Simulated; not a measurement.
## Cu2O (Cuprite): optical spectrum from first principles

What colour and refractive index does Cu2O (Cuprite) have at this level of theory? The cell comes from an older database entry, whose edges can differ from later determinations, mostly by under a per cent.

Main program and level: unnamed code; DFT, PBE, plane-wave PAW, default files, scalar-relativistic, independent-particle optical response without local fields.

The database entry behind the starting cell differs from later determinations by our own check (0.1 to 0.3 % short, probably kX units), so it need not match the best structure at ambient conditions.

## (1) The starting structure

The structure is cubic, space group Pn-3m (No. 224). The conventional cell has a = 4.260 Å, b = 4.260 Å, c = 4.260 Å, α = 90.00°, β = 90.00°, γ = 90.00°. Nearest to Cu lie 2 O at 1.84 Å. Nearest to O lie 4 Cu at 1.84 Å. Farther neighbours and most contacts between anions are not listed.

## (2) Ground state and bands

The self-consistent density comes first; it also tells whether there is a gap, which decides the occupations and the need for a Drude term.

This step: DFT, PBE, plane-wave PAW, default files, scalar-relativistic, ground state.

File input.yaml:

```yaml
crystal:
  lattice:
    - [4.26, 0.0, 0.0]
    - [0.0, 4.26, 0.0]
    - [0.0, 0.0, 4.26]
  atoms:
    - { symbol: Cu, position: [0.75, 0.25, 0.75] }
    - { symbol: Cu, position: [0.75, 0.75, 0.25] }
    - { symbol: Cu, position: [0.25, 0.75, 0.75] }
    - { symbol: Cu, position: [0.25, 0.25, 0.25] }
    - { symbol: O, position: [0.5, 0.5, 0.5] }
    - { symbol: O, position: [0.0, 0.0, 0.0] }
kpoints:
  mp_grid: { grid: [5, 5, 5] }
  band_path:
    path:
      - [[0.0, 0.0, 0.0], [0.0, 0.5, 0.0], [0.5, 0.5, 0.0], [0.0, 0.0, 0.0], [0.5, 0.5, 0.5], [0.0, 0.5, 0.0]]
      - [[0.5, 0.5, 0.0], [0.5, 0.5, 0.5]]
    npoints: 11
scf:
  occupations: { method: fermi_dirac, width: 0.05 }
  n_extra_bands: 10
hamiltonian:
  xc: pbe
  pseudopotentials: { kind: paw }
output:
  forces: true
  stress: true
  populations: true
  write_bands: true
  write_density: true
  write_potential: true
  elf: true
  volumetric_format: npy
```

Run with:

```bash
$ dft run input.yaml --threads 4 --pin off --max-ram 8192MiB --backend cpu --events-out ev --progress --plain --runs-dir out
```

Numbers of over 12 decimals in the logs are rounded to 6 here.

The program printed:

```text
scf.n_extra_bands = 10 over 44 filled bands (N_el = 88.0): the run solves 54 bands
Engine: dft, aarch64-unknown-linux-gnu
Pseudopotentials: kind: paw
Pseudopotential: Cu, paw, valence charge 19, recommended cutoff 420 eV (normal), Cu.paw
Pseudopotential: O, paw, valence charge 6, recommended cutoff 420 eV (normal), O.paw
Functional definition: PBE
  parameter kappa = 0.804
  parameter beta = 0.066725
  exchange = pbe_x(kappa = kappa, mu = beta*pi^2/3)
  correlation = pbe_c(beta = beta)
Crystal: 6 atoms, lattice volume = 77.309 Å³
Basis set: ecut = 420 eV, 1503 PW (Γ), exchange–correlation on 60×60×60 points (8 copies of the dense FFT grid, shifted against one another)
Bands: 54, of which v1, the nominal top of the filled ones, is band 44 counted from 1 (43 counted from 0)
Symmetry: 48 space group operations
Space group: Pn-3m (ITA 224), of the structure as read, at distance tolerance 4.3e-5 Å
k-points: 10 of 125
Non-local potential: Cu, projectors of the file, l = 0: 3, l = 1: 2, l = 2: 3, l = 3: 1
Non-local potential: O, projectors of the file, l = 0: 2, l = 1: 2, l = 2: 1
PAW form: soft (Blöchl's): semilocal exchange-correlation on the pseudo side does not see the compensation charge
PAW one-centre angular grid: Cu, 590 points (default); XC on 64 Gauss nodes
PAW one-centre angular grid: O, 110 points (default); XC on 64 Gauss nodes
Initial density: superposition of atomic densities (neutral atoms: chi_scale 0, normalization atom), corrected by the library's trained network
Initial wavefunctions: pseudopotential atomic-orbital guess
Functional: x = pbe(κ = 0.804, μ = 0.219515), c = pbe(β = 0.066725)
SCF iter   1: F=—  HF=-27632.967581 eV  |F-HF|=—  |Δ(HF+E_count)|=         —  Δρ=1.47e-3  dr2=8.47e-4  ethr=1.77e-3  ⟨swp⟩=5.9  Hψ=1996  notcnv=0  defer=2
preconditioner: auto → Resta (q_TF=auto, 2.788 Å⁻¹)  ε∞=9.9  [insulator: Δε(μ)=0.536 eV  Ē_g=10.577 eV  σ=0.050 eV  W_gap=0.99  n_scr=26 (ndim 8)  ℏωp=31.6 eV  f_vac=0.023  D(μ)=0.01/eV (n_scr^D=0)  ε∞_Penn≈9.9]
SCF iter   2: F=—  HF=-27632.968066 eV  |F-HF|=—  |Δ(HF+E_count)|=   4.86e-4  Δρ=6.24e-4  dr2=1.80e-4  ethr=9.62e-7  ⟨swp⟩=3.0  Hψ=1095  notcnv=0  defer=8
SCF iter   3: F=—  HF=-27632.968318 eV  |F-HF|=—  |Δ(HF+E_count)|=   2.52e-4  Δρ=7.88e-4  dr2=2.78e-4  ethr=2.04e-7  ⟨swp⟩=2.1  Hψ=932  notcnv=0  defer=8
SCF iter   4: F=—  HF=-27632.968304 eV  |F-HF|=—  |Δ(HF+E_count)|=   1.48e-5  Δρ=1.49e-4  dr2=1.30e-5  ethr=2.04e-7  ⟨swp⟩=2.0  Hψ=713  notcnv=0  defer=8
SCF iter   5: F=—  HF=-27632.968124 eV  |F-HF|=—  |Δ(HF+E_count)|=   1.79e-4  Δρ=8.54e-5  dr2=4.70e-6  ethr=1.48e-8  ⟨swp⟩=2.0  Hψ=790  notcnv=0  defer=8
SCF iter   6: F=—  HF=-27632.968124 eV  |F-HF|=—  |Δ(HF+E_count)|=   2.97e-7  Δρ=4.84e-5  dr2=1.12e-6  ethr=5.35e-9  ⟨swp⟩=2.0  Hψ=769  notcnv=0  defer=8
SCF iter   7: F=-27632.968124 eV  HF=-27632.968124 eV  |F-HF|=2.96e-8  |Δ(HF+E_count)|=   2.41e-7  Δρ=1.65e-5  dr2=9.75e-8  ethr=1.14e-10  ⟨swp⟩=9.4  Hψ=3718  notcnv=0
SCF 1 converged in 7 iterations: F = -27632.968124 eV  dr2 = 9.75e-8
  greatest PAW one-centre occupation: 1.000 electrons in one spin orbital (limit 2), on the Cu atom at site 2 (counted from 0), in its partial waves of l = 0
NSCF: frozen V_eff on 68 k-points
SCF converged after 7 iterations
Free energy (F): -27632.968124 eV
Harris-Foulkes:  -27632.968124 eV  (|F-HF|=2.96e-8)
Internal energy: -27632.968006 eV  (E = F + TS)
E sigma→0 (E₀):  -27632.968065 eV
Entropy (-TS):   -0.000117 eV (-0.020 meV/atom)
Fermi energy:    11.307658 eV
--- Per-component energies (eV) ---
  E_band       = -1830.330133
  E_kinetic    = 1544.929667
  E_local      = -19739.694026  (includes V_loc(G=0)·N_el)
  E_nonlocal   = 1676.025766
  E_hartree    = 8616.131770
  E_xc         = -498.752325
  E_vxc        = -641.146973  (∫ρ·V_xc dr)
  E_paw        = -6981.355774  (= ΣΔE_a)
  E_vpaw       = -1902.746356  (= ΣTr[D̂ρ^β])
  E_aug_tail   = 0.006066  (compensation charges beyond the density's cutoff)
  E_ewald      = -12250.259150
  E_smearing   = -0.000117  (= −TS)
  E_closure    = 0.000000  (closes the sum)
  Σ components = -27632.968124   (vs F -27632.968124, Δ=0.00e0)
--- Forces (eV/Å), atoms counted from 1 ---
  atom   1  Cu     0.00000000    -0.00000000     0.00000000
  atom   2  Cu     0.00000000    -0.00000000     0.00000000
  atom   3  Cu     0.00000000    -0.00000000     0.00000000
  atom   4  Cu     0.00000000    -0.00000000     0.00000000
  atom   5  O      0.00000000     0.00000000    -0.00000000
  atom   6  O      0.00000000    -0.00000000    -0.00000000
  max |Σ_I F_I| component: 6.94e-18 eV/Å
--- Stress (GPa, compression-positive) ---
        3.245582      -0.000000       0.000000
       -0.000000       3.245582       0.000000
        0.000000       0.000000       3.245582
  P = ⅓ Tr σ = 3.2456 GPa (32.456 kbar)
--- Band table (eV; the first three rows and the last of 10) ---
  k-point 0: bands = [... 40 lower, 9.4449, 11.0002, 11.0002, 11.0002, 11.5342, 12.2115, 12.2115, 18.9113, ... 6 higher]
  k-point 1: bands = [... 40 lower, 9.4173, 9.9230, 10.9026, 10.9026, 11.8764, 12.8253, 13.3367, 18.3647, ... 6 higher]
  k-point 2: bands = [... 40 lower, 9.7136, 9.7136, 10.6680, 10.6680, 12.7555, 13.6357, 14.2822, 16.2487, ... 6 higher]
  k-point 9: bands = [... 40 lower, 10.0604, 10.1383, 10.3402, 10.3402, 13.4337, 13.6918, 13.6918, 15.3244, ... 6 higher]
--- Löwdin populations: 6 sites ---
  site symbol       q [e]
     0     Cu     18.4435
     1     Cu     18.4435
     2     Cu     18.4435
     3     Cu     18.4435
     4      O      6.9324
     5      O      6.9324
  spilling = 0.004102 (of n_electrons = 88.000000)
```

Elapsed: 5.1 s, on 4 threads of Arm Neoverse N1, shared host; peak memory 0.45 GiB; 17 s of CPU time.

Numbers from this step:

```
free energy                  : -27632.9681 eV
Fermi energy                 : 11.31 eV
gap by band count            : 0.5340 eV
electrons                    : 88
symmetry operations          : 48
pressure                     : 3.246 GPa
volume                       : 77.31 Å³
gap on the path              : 0.5340 eV
least direct gap on the path : 0.5340 eV
```

There is a gap, 0.53 eV on the path, so no carriers' term is needed. The cell is left with a pressure of 3.2 GPa, as it stands unrelaxed at this level.

Electronic bands along the path, in eV, zero at the Fermi level; v1 is the highest filled band, c1 the lowest empty one:

```
          point     v4     v3     v2     v1    c1    c2    c3    c4
              Γ  -1.86  -0.31  -0.31  -0.31  0.23  0.90  0.90  7.60
0.45 of the way  -1.88  -1.55  -0.43  -0.43  0.66  1.68  2.17  6.93
              X  -1.51  -1.51  -0.70  -0.70  1.94  1.94  3.90  3.90
0.55 of the way  -1.56  -1.56  -0.86  -0.86  1.89  1.89  3.56  3.56
              M  -1.52  -1.52  -0.96  -0.96  1.60  1.60  3.53  3.53
0.55 of the way  -1.84  -1.49  -0.85  -0.55  1.02  2.17  2.69  5.42
              Γ  -1.86  -0.31  -0.31  -0.31  0.23  0.90  0.90  7.60
0.55 of the way  -1.73  -1.16  -1.16  -0.86  1.71  2.86  2.86  4.07
              R  -1.29  -0.88  -0.88  -0.88  2.12  2.12  2.12  4.57
0.55 of the way  -1.64  -1.43  -0.96  -0.87  1.99  2.48  2.87  4.13
              X  -1.51  -1.51  -0.70  -0.70  1.94  1.94  3.90  3.90
      jump to M  -1.52  -1.52  -0.96  -0.96  1.60  1.60  3.53  3.53
0.45 of the way  -1.31  -1.31  -1.14  -0.91  1.39  3.00  3.07  3.07
              R  -1.29  -0.88  -0.88  -0.88  2.12  2.12  2.12  4.57
```

Valence density in the ac plane at fractional y = 0.250, with atoms of Cu within 0.2 Å of it. It is the smooth field of the valence electrons, not physical close to the nuclei.

Ten steps, logarithmic in the rise over the least value, from '0' (0 e/Å³) to '9' (44 e/Å³), each cell a mean:
```
00000000012211
00000000246531
00000001379952
00000001379962
00000001257741
00000000123320
00000000011100
00122110000000
02465310000000
13799520000000
13799620000000
12577410000000
01233200000000
00111000000000
```
Atoms in or near the plane, at fractional coordinates: Cu at (0.75, 0.75), Cu at (0.25, 0.25).

Electrostatic potential energy in the ac plane at fractional y = 0.250, with atoms of Cu within 0.2 Å of it. With pseudopotentials it is smooth inside the atoms' cores, unlike the true potential.

Values in eV, 14 rows by 14 columns, each cell a mean:
```
 12  13  13  13  13  13  13  12   9   0  -7  -5   3   9
 12  13  14  14  14  14  13  10  -1 -22 -32 -31 -14   3
 11  13  14  15  15  14  13   7 -13 -38 -43 -43 -31  -5
 10  13  14  15  15  14  13   6 -15 -39 -43 -43 -32  -7
 11  13  14  14  14  14  13   8  -7 -31 -39 -38 -22   0
 12  13  13  13  13  13  13  11   6  -7 -15 -13  -1   9
 13  12  11  10  11  12  12  12  11   8   6   7  10  12
 12   9   0  -7  -5   3   9  12  13  13  13  13  13  13
 10  -1 -22 -32 -31 -14   3  12  13  14  14  14  14  13
  7 -13 -38 -43 -43 -31  -5  11  13  14  15  15  14  13
  6 -15 -39 -43 -43 -32  -7  10  13  14  15  15  14  13
  8  -7 -31 -39 -38 -22   0  11  13  14  14  14  14  13
 11   6  -7 -15 -13  -1   9  12  13  13  13  13  13  13
 12  11   8   6   7  10  12  13  12  11  10  11  12  12
```
Atoms in or near the plane, at fractional coordinates: Cu at (0.75, 0.75), Cu at (0.25, 0.25).

(Part 1 of 2 ends here.)

[Logs are printed without paths, hosts, clocks, repeated set-up lines and the standing remarks that a program may print on its own settings, such as how far it seeks lower states.]

[Hosts, paths, dates, database ids (printed as entryN), source tags and the programs' standing remarks are cut or masked in the printed files.]
